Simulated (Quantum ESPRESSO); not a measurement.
# GaN (F-43m): what a setting does to the phonons

Wanted: convergence of the phonon frequencies of GaN (F-43m).

Main program and level: Quantum ESPRESSO 7.5; DFT LDA, scalar-relativistic, plane waves, PseudoDojo norm-conserving pseudopotentials.

### 1. The starting structure

Symmetry: F-43m, No. 216, cubic system. The conventional cell has a = 4.507 Å, b = 4.507 Å, c = 4.507 Å, α = 90.00°, β = 90.00°, γ = 90.00°. Nearest to Ga lie 4 N at 1.95 Å. Nearest to N lie 4 Ga at 1.95 Å. Farther neighbours and most contacts between anions are not listed.

### 2. A probe with smearing

Before anything dear is run, a loose run with smearing shows whether this is a metal and how far the cell is from rest.

File probe.in:

```
&CONTROL
  calculation = 'scf'
  prefix      = 'x'
  outdir      = './tmp'
  pseudo_dir  = './pseudo'
  tprnfor     = .true.
  tstress     = .true.
  verbosity   = 'high'
/
&SYSTEM
  ibrav       = 0
  nat         = 2
  ntyp        = 2
  ecutwfc     = 84.0
  occupations = 'smearing'
  smearing    = 'gaussian'
  degauss     = 0.01
/
&ELECTRONS
  conv_thr         = 1.0d-07
  mixing_beta      = 0.7
  electron_maxstep = 100
/
ATOMIC_SPECIES
 Ga     69.7230  Ga.upf
 N      14.0070  N.upf
CELL_PARAMETERS angstrom
    -2.253500610    0.000000000    2.253500610
     0.000000000    2.253500610    2.253500610
    -2.253500610    2.253500610    0.000000000
ATOMIC_POSITIONS crystal
 Ga     0.000000000   0.000000000   0.000000000
 N      0.750000000   0.750000000   0.750000000
K_POINTS automatic
 8 8 8 0 0 0
```

On the command line:

```
OMP_NUM_THREADS=1 mpirun -n 4 pw.x -nk 4 -in probe.in > probe.out
```

Output:

```text
[banners, grids, parts of the stress and lines that vanish by symmetry left out]
Program PWSCF v.7.5
     Message from routine setup:
     using ibrav=0 with symmetry is DISCOURAGED, use correct ibrav instead
[...]
kinetic-energy cutoff     =      84.0000  Ry
     charge density cutoff     =     336.0000  Ry
     scf convergence threshold =      1.0E-07
[...]
Exchange-correlation= SLA  PW   NOGX NOGC
                           (   1   4   0   0   0   0   0)
[...]
24 Sym. Ops. (no inversion) found
[...]
(     0          1          0      )
                  (     0          0          1      )
[...]
(  0.0000000  1.0000000  0.0000000 )
                  ( -0.0000000 -0.0000000  1.0000000 )
[...]
(     1          0         -1      )
                  (     0          0         -1      )
[...]
(  0.0000000  1.0000000  0.0000000 )
[...]
(    -1          0          1      )
                  (    -1          0          0      )
[...]
( -0.0000000 -0.0000000  1.0000000 )
                  (  0.0000000 -1.0000000 -0.0000000 )
[...]
number of k points=    29  Gaussian smearing, width (Ry)=  0.0100
[...]
End of self-consistent calculation
[...]
the Fermi energy is    11.2208 ev
!    total energy              =    -173.54813318 Ry
[...]
convergence has been achieved in   8 iterations
[...]
atom    1 type  1   force =     0.00000000    0.00000000    0.00000000
     atom    2 type  2   force =     0.00000000    0.00000000    0.00000000
[...]
Total force =     0.000000     Total SCF correction =     0.000000
[...]
total   stress  (Ry/bohr**3)                   (kbar)     P=      -67.44
[...]
XML data file, charge density, pseudopotentials, collected wavefunctions

   JOB DONE.
```

Wall time 3.2 s (4 MPI ranks of Intel Xeon Platinum 8488C (Sapphire Rapids), shared host); 12 s of CPU time.

This step gave:

| Item | Value |
| --- | --- |
| volume per atom | 11.44 Å³ |
| pressure | -6.744 GPa |
| gap on the k-mesh | 1.769 eV |

A gap of 1.8 eV opens on this mesh, so the crystal is taken as an insulator; the start stands at -6.7 GPa.

### 3. Relaxing the cell and atoms

The relaxation runs at a cutoff a fifth above that of the response, since stress converges more slowly with the basis than frequencies do. Forces and stress are brought to rest with tight thresholds.

File relax.in:

```
&CONTROL
  calculation   = 'vc-relax'
  prefix        = 'x'
  outdir        = './tmp'
  pseudo_dir    = './pseudo'
  tprnfor       = .true.
  tstress       = .true.
  forc_conv_thr = 2.0d-05
  etot_conv_thr = 1.0d-07
  nstep         = 40
/
&SYSTEM
  ibrav       = 0
  nat         = 2
  ntyp        = 2
  ecutwfc     = 101
  occupations = 'fixed'
  nbnd        = 11
/
&ELECTRONS
  conv_thr         = 1.0d-11
  mixing_beta      = 0.7
  electron_maxstep = 100
/
&IONS
/
&CELL
  press_conv_thr = 0.2
/
ATOMIC_SPECIES
 Ga     69.7230  Ga.upf
 N      14.0070  N.upf
CELL_PARAMETERS angstrom
    -2.253500610    0.000000000    2.253500610
     0.000000000    2.253500610    2.253500610
    -2.253500610    2.253500610    0.000000000
ATOMIC_POSITIONS crystal
 Ga     0.000000000   0.000000000   0.000000000
 N      0.750000000   0.750000000   0.750000000
K_POINTS automatic
 10 10 10 0 0 0
```

On the command line:

```
OMP_NUM_THREADS=1 mpirun -n 4 pw.x -nk 4 -in relax.in > relax.out
```

Output:

```text
[banners, grids, parts of the stress and lines that vanish by symmetry left out]
[banner, memory and clock lines left out]
Program PWSCF v.7.5

[...]
kinetic-energy cutoff     =     101.0000  Ry
     charge density cutoff     =     404.0000  Ry
     scf convergence threshold =      1.0E-11
[...]
energy convergence thresh.=      1.0E-07
     force convergence thresh. =      2.0E-05
     press convergence thresh. =      2.0E-01
     Exchange-correlation= SLA  PW   NOGX NOGC
                           (   1   4   0   0   0   0   0)
[...]
24 Sym. Ops. (no inversion) found
[...]
number of k points=    47
[...]
End of self-consistent calculation
[...]
highest occupied, lowest unoccupied level (ev):    10.2216   11.9913
!    total energy              =    -173.54819754 Ry
[...]
convergence has been achieved in  14 iterations
[...]
atom    1 type  1   force =     0.00000000    0.00000000    0.00000000
     atom    2 type  2   force =     0.00000000    0.00000000    0.00000000
     Total force =     0.000000     Total SCF correction =     0.000000
[...]
total   stress  (Ry/bohr**3)                   (kbar)     P=      -67.78
[...]
number of bfgs steps    =   0
[...]
CELL_PARAMETERS (angstrom)
[...]
ATOMIC_POSITIONS (crystal)
Ga               0.0000000000        0.0000000000        0.0000000000
N                0.7500000000        0.7500000000        0.7500000000
[...]
New effective cutoffs (rho, wfc):  412.17  103.35
[...]
End of self-consistent calculation
[...]
highest occupied, lowest unoccupied level (ev):    10.7917   12.7918
!    total energy              =    -173.54950220 Ry
[...]
convergence has been achieved in   8 iterations
[...]
atom    1 type  1   force =    -0.00000000   -0.00000000    0.00000000
     atom    2 type  2   force =     0.00000000    0.00000000   -0.00000000
     Total force =     0.000000     Total SCF correction =     0.000000
[...]
total   stress  (Ry/bohr**3)                   (kbar)     P=       -2.92
[...]
number of bfgs steps    =   1
[...]
CELL_PARAMETERS (angstrom)
[...]
ATOMIC_POSITIONS (crystal)
Ga               0.0000000000        0.0000000000       -0.0000000000
N                0.7500000000        0.7500000000        0.7500000000
[...]
New effective cutoffs (rho, wfc):  412.60  103.46
[...]
End of self-consistent calculation
[...]
highest occupied, lowest unoccupied level (ev):    10.8174   12.8277
!    total energy              =    -173.54950433 Ry
[...]
convergence has been achieved in   8 iterations
[...]
atom    1 type  1   force =     0.00000000    0.00000000    0.00000000
     atom    2 type  2   force =    -0.00000000   -0.00000000   -0.00000000
     Total force =     0.000000     Total SCF correction =     0.000000
[...]
total   stress  (Ry/bohr**3)                   (kbar)     P=        0.19
[...]
number of bfgs steps    =   2
[...]
small trust_radius: resetting bfgs history
[...]
CELL_PARAMETERS (angstrom)
[...]
ATOMIC_POSITIONS (crystal)
Ga               0.0000000000        0.0000000000       -0.0000000000
N                0.7500000000        0.7500000000        0.7500000000
[...]
New effective cutoffs (rho, wfc):  412.57  103.45
[...]
End of self-consistent calculation
[...]
highest occupied, lowest unoccupied level (ev):    10.8158   12.8255
!    total energy              =    -173.54950434 Ry
[...]
convergence has been achieved in   6 iterations
[...]
atom    1 type  1   force =     0.00000000    0.00000000    0.00000000
     atom    2 type  2   force =    -0.00000000   -0.00000000    0.00000000
     Total force =     0.000000     Total SCF correction =     0.000000
[...]
total   stress  (Ry/bohr**3)                   (kbar)     P=       -0.01
[...]
bfgs converged in   4 scf cycles and   3 bfgs steps
[...]
End of BFGS Geometry Optimization
     Final enthalpy           =    -173.5495043427 Ry
     File ./tmp/x.bfgs deleted, as requested
[...]
CELL_PARAMETERS (angstrom)
[...]
ATOMIC_POSITIONS (crystal)
Ga               0.0000000000        0.0000000000       -0.0000000000
N                0.7500000000        0.7500000000        0.7500000000
[...]
Final scf calculation at the relaxed structure.
[...]
kinetic-energy cutoff     =     101.0000  Ry
     charge density cutoff     =     404.0000  Ry
     scf convergence threshold =      1.0E-13
[...]
press convergence thresh. =      2.0E-01
     Exchange-correlation= SLA  PW   NOGX NOGC
                           (   1   4   0   0   0   0   0)
[...]
24 Sym. Ops. (no inversion) found
[...]
number of k points=    47
[...]
End of self-consistent calculation
[...]
highest occupied, lowest unoccupied level (ev):    10.8158   12.8255
!    total energy              =    -173.54949725 Ry
[...]
convergence has been achieved in  16 iterations
[...]
atom    1 type  1   force =    -0.00000000   -0.00000000    0.00000000
     atom    2 type  2   force =     0.00000000    0.00000000   -0.00000000
     Total force =     0.000000     Total SCF correction =     0.000000
[...]
total   stress  (Ry/bohr**3)                   (kbar)     P=        0.04
[...]
XML data file, charge density, pseudopotentials, collected wavefunctions
```

Elapsed: 23 s, on 4 MPI ranks; 91 s of CPU time.

Relaxation path:

```tsv
step	energy less that of the first step (eV)	largest force (eV/Å)	pressure (GPa)	volume (Å³)
1	0.0000	0.0000	-6.78	22.89
2	-0.0178	0.0000	-0.29	22.11
3	-0.0178	0.0000	0.02	22.07
4	-0.0178	0.0000	0.00	22.07
5	-0.0177	0.0000	0.00	22.07
```

```tsv
conventional cell, symmetrised	before	after	change
a (Å)	4.507	4.453	-1.2 %
b (Å)	4.507	4.453	-1.2 %
c (Å)	4.507	4.453	-1.2 %
volume (Å³/atom)	11.44	11.04	-3.6 %
```

The relaxed structure:

```xyz
2
Lattice="-2.2265 0.0000 2.2265 0.0000 2.2265 2.2265 -2.2265 2.2265 0.0000" Properties=species:S:1:pos:R:3 pbc="T T T"
Ga    0.0000    0.0000    0.0000
N    -3.3397    3.3397    3.3397
```

The last row of the table of steps is pw.x's closing run on a basis chosen anew for the final cell, so its energy can jump.

Numbers from this step:

```
volume per atom   : 11.04 Å³
pressure          : 0.004 GPa
gap on the k-mesh : 2.010 eV
```

The volume changes by -3.6 % from the cell with which this run began.

### 4. Ground state

The response is built on this ground state, so it is converged far tighter than an energy would need. With a gap, occupations are fixed, which also allows the response to an electric field.

File scf.in:

```
&CONTROL
  calculation = 'scf'
  prefix      = 'x'
  outdir      = './tmp'
  pseudo_dir  = './pseudo'
  tprnfor     = .true.
  tstress     = .true.
/
&SYSTEM
  ibrav       = 0
  nat         = 2
  ntyp        = 2
  ecutwfc     = 84.0
  occupations = 'fixed'
  nbnd        = 11
/
&ELECTRONS
  conv_thr         = 1.0d-12
  mixing_beta      = 0.7
  electron_maxstep = 100
/
ATOMIC_SPECIES
 Ga     69.7230  Ga.upf
 N      14.0070  N.upf
CELL_PARAMETERS angstrom
    -2.226472963    0.000000000    2.226472963
     0.000000000    2.226472963    2.226472963
    -2.226472963    2.226472963    0.000000000
ATOMIC_POSITIONS crystal
 Ga     0.000000000   0.000000000   0.000000000
 N      0.750000000   0.750000000   0.750000000
K_POINTS automatic
 12 12 12 0 0 0
```

On the command line:

```
OMP_NUM_THREADS=1 mpirun -n 4 pw.x -nk 4 -in scf.in > scf.out
```

Output:

```text
[banners, grids, parts of the stress and lines that vanish by symmetry left out]
[banner, memory and clock lines left out]
Program PWSCF v.7.5

[...]
kinetic-energy cutoff     =      84.0000  Ry
     charge density cutoff     =     336.0000  Ry
     scf convergence threshold =      1.0E-12
[...]
Exchange-correlation= SLA  PW   NOGX NOGC
                           (   1   4   0   0   0   0   0)
[...]
24 Sym. Ops. (no inversion) found
[...]
number of k points=    72
[...]
End of self-consistent calculation
[...]
highest occupied, lowest unoccupied level (ev):    10.8158   12.8255
!    total energy              =    -173.54946738 Ry
[...]
convergence has been achieved in  13 iterations
[...]
atom    1 type  1   force =    -0.00000000    0.00000000    0.00000000
     atom    2 type  2   force =     0.00000000   -0.00000000   -0.00000000
     Total force =     0.000000     Total SCF correction =     0.000000
[...]
total   stress  (Ry/bohr**3)                   (kbar)     P=        0.08
[...]
XML data file, charge density, pseudopotentials, collected wavefunctions
```

Run time: 6.6 s. Hardware: 4 MPI ranks; 25 s of CPU time.

Numbers from this step:

```
pressure : 0.008 GPa
```

The cell stands at 0.008 GPa, close enough for phonons.

(Continued in part 2 of 4.)

[Host names and launcher messages were left out of these logs when they were recorded.]

[Logs are printed without paths, hosts, clocks, repeated set-up lines and the standing remarks that a program may print on its own settings, such as how far it seeks lower states.]

[Hosts, paths, dates, database ids (printed as entryN), source tags and the programs' standing remarks are cut or masked in the printed files.]
